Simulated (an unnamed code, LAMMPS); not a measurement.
**Glassy 75SrO-25TiO2 (mol %) (63 atoms): cheaper and dearer calculations compared**

One fixed geometry of glassy 75SrO-25TiO2 (mol %) (63 atoms) is solved on a ladder of settings. A setting counts as converged where the r.m.s. difference of forces stays under 1 % of the r.m.s. force.

Method: Kohn-Sham DFT, PBE, PAW (set soft_2), plane waves, in the unnamed code.

Report form: the programs' logs are mostly left out.

**1. Starting point**

The cell holds 63 atoms: 21 Sr, 7 Ti and 35 O. Its edges and angles: a = 9.991 Å, b = 9.991 Å, c = 9.991 Å, α = 90.0°, β = 90.0°, γ = 90.0°. 63 atoms (21 Sr, 7 Ti, 35 O) placed at random at 4.92 g/cm³, melted at 4000 K for 10 ps at fixed volume with the Morse and Coulomb pair potential with partial charges (Pedone, Malavasi, Menziani, Cormack and Segre, J. Phys. Chem. B 110, 11780 (2006)). Quenched from 4000 K to 300 K at 25 K/ps and fixed volume, held 10 ps at zero pressure.

What the set-up can't give: The quench rate of 25 K/ps far exceeds what a furnace or splat quench reaches, so expect more defects and frozen-in strain than in a real sample. The network of bonds at the start is that of the classical potential that made the cell, and needn't be the one that DFT or experiment would give. Only the Γ point is sampled in the main run, in a cell whose shortest periodic width is 10 Å.

**2. The classical run that made the cell**

A classical potential supplies the starting structure, since it reaches far longer times than DFT.

This step: classical MD, Morse and Coulomb pair potential with partial charges (Pedone, Malavasi, Menziani, Cormack and Segre, J. Phys. Chem. B 110, 11780 (2006)) (LAMMPS 22 Jul 2025 - Update 4).

The input, in.lmp:

```
# melt-quench of Sr21Ti7O35
units metal
atom_style charge
boundary p p p
region box block 0 9.7401 0 9.7401 0 9.7401
create_box 3 box
mass 1 87.6200   # Sr
mass 2 47.8670   # Ti
mass 3 15.9990   # O
create_atoms 1 random 21 629582 NULL overlap 1.5 maxtry 2000
create_atoms 2 random 7 629589 NULL overlap 1.5 maxtry 2000
create_atoms 3 random 35 629596 NULL overlap 1.5 maxtry 2000
pair_style hybrid/overlay pedone 5.5 coul/long 8.0
pair_coeff * * coul/long
pair_coeff 1 3 pedone 0.019623 1.886000 3.328330 3   # Sr-O
pair_coeff 2 3 pedone 0.024235 2.254703 2.708943 1   # Ti-O
pair_coeff 3 3 pedone 0.042395 1.379316 3.618701 22   # O-O
set type 1 charge 1.2
set type 2 charge 2.4
set type 3 charge -1.2
kspace_style pppm 1.0e-4
neigh_modify delay 0 every 1 check yes
thermo_style custom step time temp pe press density
thermo_modify norm yes
timestep 0.002
thermo 100
min_style cg
minimize 1e-4 1e-4 200 2000
reset_timestep 0
velocity all create 4000 629583 mom yes dist gaussian
fix lim all nve/limit 0.05
fix lan all langevin 4000 4000 0.2 629584 zero yes
thermo 500
run 1000 post no
# [... 7 lines left out ...]
fix md all nvt temp 4000 300 0.2
run 74000 post no
unfix md
thermo 1666
fix md all npt temp 300 300 0.2 iso 0 0 2
run 5000 post no
unfix md
write_dump all custom glass.dump id type xs ys zs modify sort id
```

On the command line:

```sh
$ lmp -in in.lmp -log none -nocite
```

**3. Plane-wave single point**

This run is the reference for what follows, at a cutoff of 420 eV.

The input, input.yaml:

```yaml
crystal:
  lattice:
    - [9.9912, 0.0, 0.0]
    - [0.0, 9.9912, 0.0]
    - [0.0, 0.0, 9.9912]
  atoms:
    - { symbol: Sr, position: [0.61089, 0.09024, 0.26683] }
    - { symbol: Sr, position: [0.86851, 0.80955, 0.70562] }
    - { symbol: Sr, position: [0.99085, 0.12279, 0.77768] }
    - { symbol: Sr, position: [0.98329, 0.23912, 0.47007] }
    - { symbol: Sr, position: [0.89212, 0.33455, 0.20204] }
    - { symbol: Sr, position: [0.55916, 0.76696, 0.54296] }
    - { symbol: Sr, position: [0.75329, 0.97242, 0.9863] }
    - { symbol: Sr, position: [0.90999, 0.42276, 0.90079] }
[... 51 atom lines left out ...]
    - { symbol: O, position: [0.9872, 0.56614, 0.11525] }
    - { symbol: O, position: [0.87578, 0.08441, 0.28896] }
    - { symbol: O, position: [0.09398, 0.63244, 0.82822] }
    - { symbol: O, position: [0.1313, 0.30988, 0.86157] }
kpoints:
  mp_grid: { grid: [1, 1, 1] }
hamiltonian:
  xc: pbe
scf:
  occupations: { method: fixed }
output:
  forces: true
  stress: true
  populations: true
  dos:
    method: { smearing: { sigma: 0.08 } }
    de: 0.1
    projected: { site_lists: { O: [O], Sr: [Sr], Ti: [Ti] } }
  eigenvalues: true
  bader: true
  write_density: true
  write_potential: true
  volumetric_format: npy
```

On the command line:

```sh
$ dft run input.yaml --threads 4 --pin off --max-ram 8192MiB --backend cpu --events-out ev --progress --plain --runs-dir out
```

Run time: 2 min. Hardware: 4 threads of Arm Neoverse V2, shared host; peak memory 1.2 GiB.

Read from the output:

| Item | Value |
| --- | --- |
| free energy | -111869.9940 eV |
| free energy per atom | -1775.7142 eV/atom |
| SCF cycles | 11 |
| pressure | -0.4519 GPa |
| r.m.s. force component | 0.7609 eV/Å |
| longest force | 2.644 eV/Å |
| Fermi energy | 8.05 eV |
| gap (highest filled to lowest empty level) | 2.803 eV |
| spilling of the projection | 0.014 |

The r.m.s. force component of 0.76 eV/Å and the pressure of -0.45 GPa set the scale for the differences below.

**4. Functional revPBE**

This functional strengthens the gradient correction of exchange, which tends to weaken binding against PBE.

This step: Kohn-Sham DFT, revPBE, PAW (set soft_2), plane waves (unnamed code).

input.yaml, the sections that differ from step 3:

```yaml
hamiltonian:
  xc: revpbe
output:
  forces: true
  stress: true
  populations: true
  dos:
    method: { smearing: { sigma: 0.1 } }
    de: 0.1
    projected: { site_lists: { O: [O], Sr: [Sr], Ti: [Ti] } }
  eigenvalues: true
# crystal, kpoints, scf: as in step 3
```

Wall time 26 s (4 threads); peak memory 1.2 GiB.

Forces differ from the reference by 37 meV/Å r.m.s., 4.8 % of their size; the pressure by +2.4 GPa and the gap by +0.11 eV.

**5. Support functions medium**

With localised support functions most steps grow linearly with size, though the diagonalisation grows faster unless the density matrix is cut; this run measures error and cost at this size. Besides, the program derives a nominal cutoff of 464 eV for this run, against the reference's 420.

This step: Kohn-Sham DFT, PBE, PAW (set soft_2), localised support functions (medium) (unnamed code).

Changes to input.yaml since step 4:

```diff
@@ -10,5 +10,7 @@
 hamiltonian:
-  xc: revpbe
+  xc: pbe
 scf:
   occupations: { method: fixed }
+  eigensolver: { kind: { support_functions: { accuracy: medium } } }
+  max_iter: 150
 output:
```

It took 5 min on 4 threads; peak memory 2.9 GiB; 13 min of CPU time.

The program notes that the band table was not solved further than the SCF left it and it switched symmetry off.

Keys that differ from the reference: support_functions.accuracy = "medium" and scf.max_iter = 150.

Forces differ from the reference by 0.95 meV/Å r.m.s., 0.12 % of their size, well within a tolerance of 1 %; the energy by -4.1 meV/atom. It took 5 min and 16 cycles; the reference's time can't be set against it, since the two runs asked for unlike analyses.

**6. K-mesh 2×2×2**

Large cells are often run on few k-points; this run checks whether the reference had enough.

This step: Kohn-Sham DFT, PBE, PAW (set soft_2), plane waves (unnamed code).

input.yaml, the sections that differ from step 5:

```yaml
kpoints:
  mp_grid: { grid: [2, 2, 2] }
scf:
  occupations: { method: fixed }
# crystal, hamiltonian, output: as in step 5
```

Wall time 2.5 min (4 threads); peak memory 6.3 GiB.

Forces differ from the reference by 17 meV/Å r.m.s., 2.2 % of their size, over a tolerance of 1 %; the energy by -3.0 meV/atom and the gap by -0.029 eV. This is the tighter run, so the reference isn't converged in this setting (nor is this run shown to be).

**7. Cutoff 200 eV**

The basis is cut, and this run measures the price in accuracy. It goes from 420 to 200 eV.

input.yaml, the sections that differ from step 6:

```yaml
kpoints:
  mp_grid: { grid: [1, 1, 1] }
output:
  forces: true
  stress: true
  populations: intrinsic
  dos:
    method: { smearing: { sigma: 0.08 } }
    de: 0.1
    projected: { site_lists: { O: [O], Sr: [Sr], Ti: [Ti] } }
  eigenvalues: true
basis:
  ecutwfc: "200 eV"
# crystal, hamiltonian, scf: as in step 6
```

Run time: 16 s. Hardware: 4 threads; peak memory 0.61 GiB.

The program notes that the cutoff lies under the one recommended for these potentials.

Forces differ from the reference by 681 meV/Å r.m.s., 89 % of their size, far over a tolerance of 1 %; the energy by +4179 meV/atom, the pressure by +3.9 GPa and the gap by -0.21 eV. The setting is coarser than the default on purpose.

**8. Another setting: scf.convergence.dr2_threshold = 1e-06 and scf.n_extra_bands = 8**

Changed here: scf.convergence.dr2_threshold = 1e-06 and scf.n_extra_bands = 8.

input.yaml, the sections that differ from step 7:

```yaml
scf:
  occupations: { method: fixed }
  convergence: { dr2_threshold: 1.0e-06 }
  n_extra_bands: 8
output:
  forces: true
  stress: true
  populations: true
  dos:
    method: { smearing: { sigma: 0.15 } }
    de: 0.1
    projected: { site_lists: { O: [O], Sr: [Sr], Ti: [Ti] } }
  eigenvalues: true
# crystal, kpoints, hamiltonian: as in step 7
# basis: removed
```

The job ended after 18 s (4 threads; peak memory 1.2 GiB).

The program notes that the SCF threshold is loose for forces and the SCF threshold is loose for the stress.

Forces differ from the reference by 0.053 meV/Å r.m.s., 0.007 % of their size, well within a tolerance of 1 %.

**9. What each setting buys**

Differences are against the plane-wave reference (Kohn-Sham DFT, PBE, PAW (set soft_2), plane waves), whose r.m.s. force component is 0.761 eV/Å. Energies are set beside the reference only for runs with its functional, potentials and electron count. The program adds a Pulay correction for the finite basis to its stress, so pressure follows the cutoff otherwise than in a code without one. Times are for 4 threads of Arm Neoverse V2, shared host. The reference's time includes Bader charges and grids, which some other runs skip.

| run | Δ force, r.m.s. (meV/Å) | share of r.m.s. force (%) | Δ energy (meV/atom) | Δ pressure (GPa) | Δ gap (eV) | cycles | time | host memory (GiB) |
| --- | --- | --- | --- | --- | --- | --- | --- | --- |
| reference | - | - | - | - | - | 11 | 2 min | 1.2 |
| functional revPBE | 36.8 | 4.84 | - | 2.42 | 0.113 | 12 | 26 s | 1.2 |
| support functions medium | 0.948 | 0.125 | -4.08 | -0.0109 | -3.0e-4 | 16 | 5 min | 2.9 |
| k-mesh 2×2×2 | 16.6 | 2.18 | -3.03 | 0.005 | -0.0285 | 11 | 2.5 min | 6.3 |
| cutoff 200 eV | 681 | 89.5 | 4179 | 3.85 | -0.209 | 12 | 16 s | 0.61 |
| scf.convergence.dr2_threshold = 1e-06 and scf.n_extra_bands = 8 | 0.053 | 0.007 | 0 | 1.0e-4 | -1.0e-4 | 9 | 18 s | 1.2 |

**10. The reference in detail**

The comparisons rest on this run, so its electronic structure is set out here.

Length of the force by element:

| element | coordination | atoms | mean length of the force (eV/Å) | spread | least | most |
| --- | --- | --- | --- | --- | --- | --- |
| O | all | 35 | 1.32 | 0.642 | 0.197 | 2.64 |
| Sr | all | 21 | 0.988 | 0.440 | 0.203 | 1.89 |
| Ti | all | 7 | 1.03 | 0.506 | 0.265 | 1.84 |

Bader charges by element:

| element | coordination | atoms | mean Bader charge (e) | spread | least | most |
| --- | --- | --- | --- | --- | --- | --- |
| O | all | 35 | -1.35 | 0.0696 | -1.48 | -1.19 |
| Sr | all | 21 | 1.52 | 0.0198 | 1.49 | 1.56 |
| Ti | all | 7 | 2.19 | 0.051 | 2.09 | 2.27 |

States in the cell by windows of 1 eV, zero at the Fermi level; the larger projections on atomic orbitals stand beside the total:

| from (eV) | to (eV) | total | O p | Ti d | Sr s |
| --- | --- | --- | --- | --- | --- |
| -10 | -5 | 0.0 | 0.0 | 0.0 | 0.0 |
| -5 | -4 | 0.5 | 0.4 | 0.1 | 0.0 |
| -4 | -3 | 38.5 | 28.4 | 6.8 | 1.3 |
| -3 | -2 | 57.8 | 47.3 | 5.7 | 1.3 |
| -2 | -1 | 64.2 | 57.5 | 1.4 | 1.4 |
| -1 | 0 | 47.8 | 44.8 | 0.6 | 0.4 |
| 0 | 1 | 1.1 | 1.1 | 0.0 | 0.0 |
| 1 | 2 | 0.0 | 0.0 | 0.0 | 0.0 |
| 2 | 3 | 4.0 | 0.3 | 1.3 | 1.3 |
| 3 | 4 | 37.4 | 4.6 | 22.3 | 2.8 |
| 4 | 5 | 39.1 | 3.9 | 10.0 | 3.9 |

The curve was stored every 0.10 eV, coarse against its broadening of 0.08 eV, so these counts are rough.

With fixed occupations the program's Fermi level is the highest filled level; weight inside the gap is the broadening of levels at its edges.

Between -26 and -10 eV lie 196 more states.

The stored curve holds about 406 of the 504 electrons; the rest, give or take the few that broadening carries across the Fermi level, lie in deeper levels below its range.

The levels nearest the highest filled one (over half full), pooled over k-points and spins:

| level less the highest filled one (eV) | occupation |
| --- | --- |
| -0.367 | 2 |
| -0.283 | 2 |
| -0.252 | 2 |
| -0.130 | 2 |
| -0.0724 | 2 |
| 0 | 2 |
| 2.80 | 0 |
| 2.89 | 0 |
| 3.13 | 0 |
| 3.17 | 0 |
| 3.25 | 0 |
| 3.26 | 0 |

Electrostatic potential energy in the bc plane at fractional x = 0.892, with atoms of Sr and Ti and O within 0.2 Å of it. With pseudopotentials it is smooth inside the atoms' cores, unlike the true potential.

Ten even steps from '0' (-64 eV) to '9' (12 eV), each cell a mean:
```
9999999998643689999878899999
9999999997200179999899999999
9999999997100068999999999999
9988899998521489999999999999
9887889999877889999998778999
9887889999999999999985225899
9988899999999999999861001799
9999999999999998888872002799
8899999999999987788886447899
4489999999999987788999889996
3479998999999988889999999996
7799987889999999999976799998
8999987789996689999853588666
6999988889974359999964686444
6899998899985479999998985444
7767999999999999999999997545
8534899887889999988899998878
9645899731268999988899999999
9988998500037999999999878999
9999998500038999999999535899
9999999742378999999998535899
9999999988889999999988878999
9999999999999999999877899999
9999999999888899999766899999
```
Columns run along b (10.0 Å; values clipped at the 3rd and 97th percentile), rows up along c (10.0 Å). Atoms in or near the plane, at fractional coordinates: Sr at (0.33, 0.20), Sr at (0.42, 0.90), Ti at (0.93, 0.40), O at (0.46, 0.42), O at (0.83, 0.16), O at (0.08, 0.29).

(Continued in part 2 of 2.)

[Logs are printed without paths, hosts, clocks, repeated set-up lines and the standing remarks that a program may print on its own settings, such as how far it seeks lower states.]

[Hosts, paths, dates, database ids (printed as entryN), source tags and the programs' standing remarks are cut or masked in the printed files.]
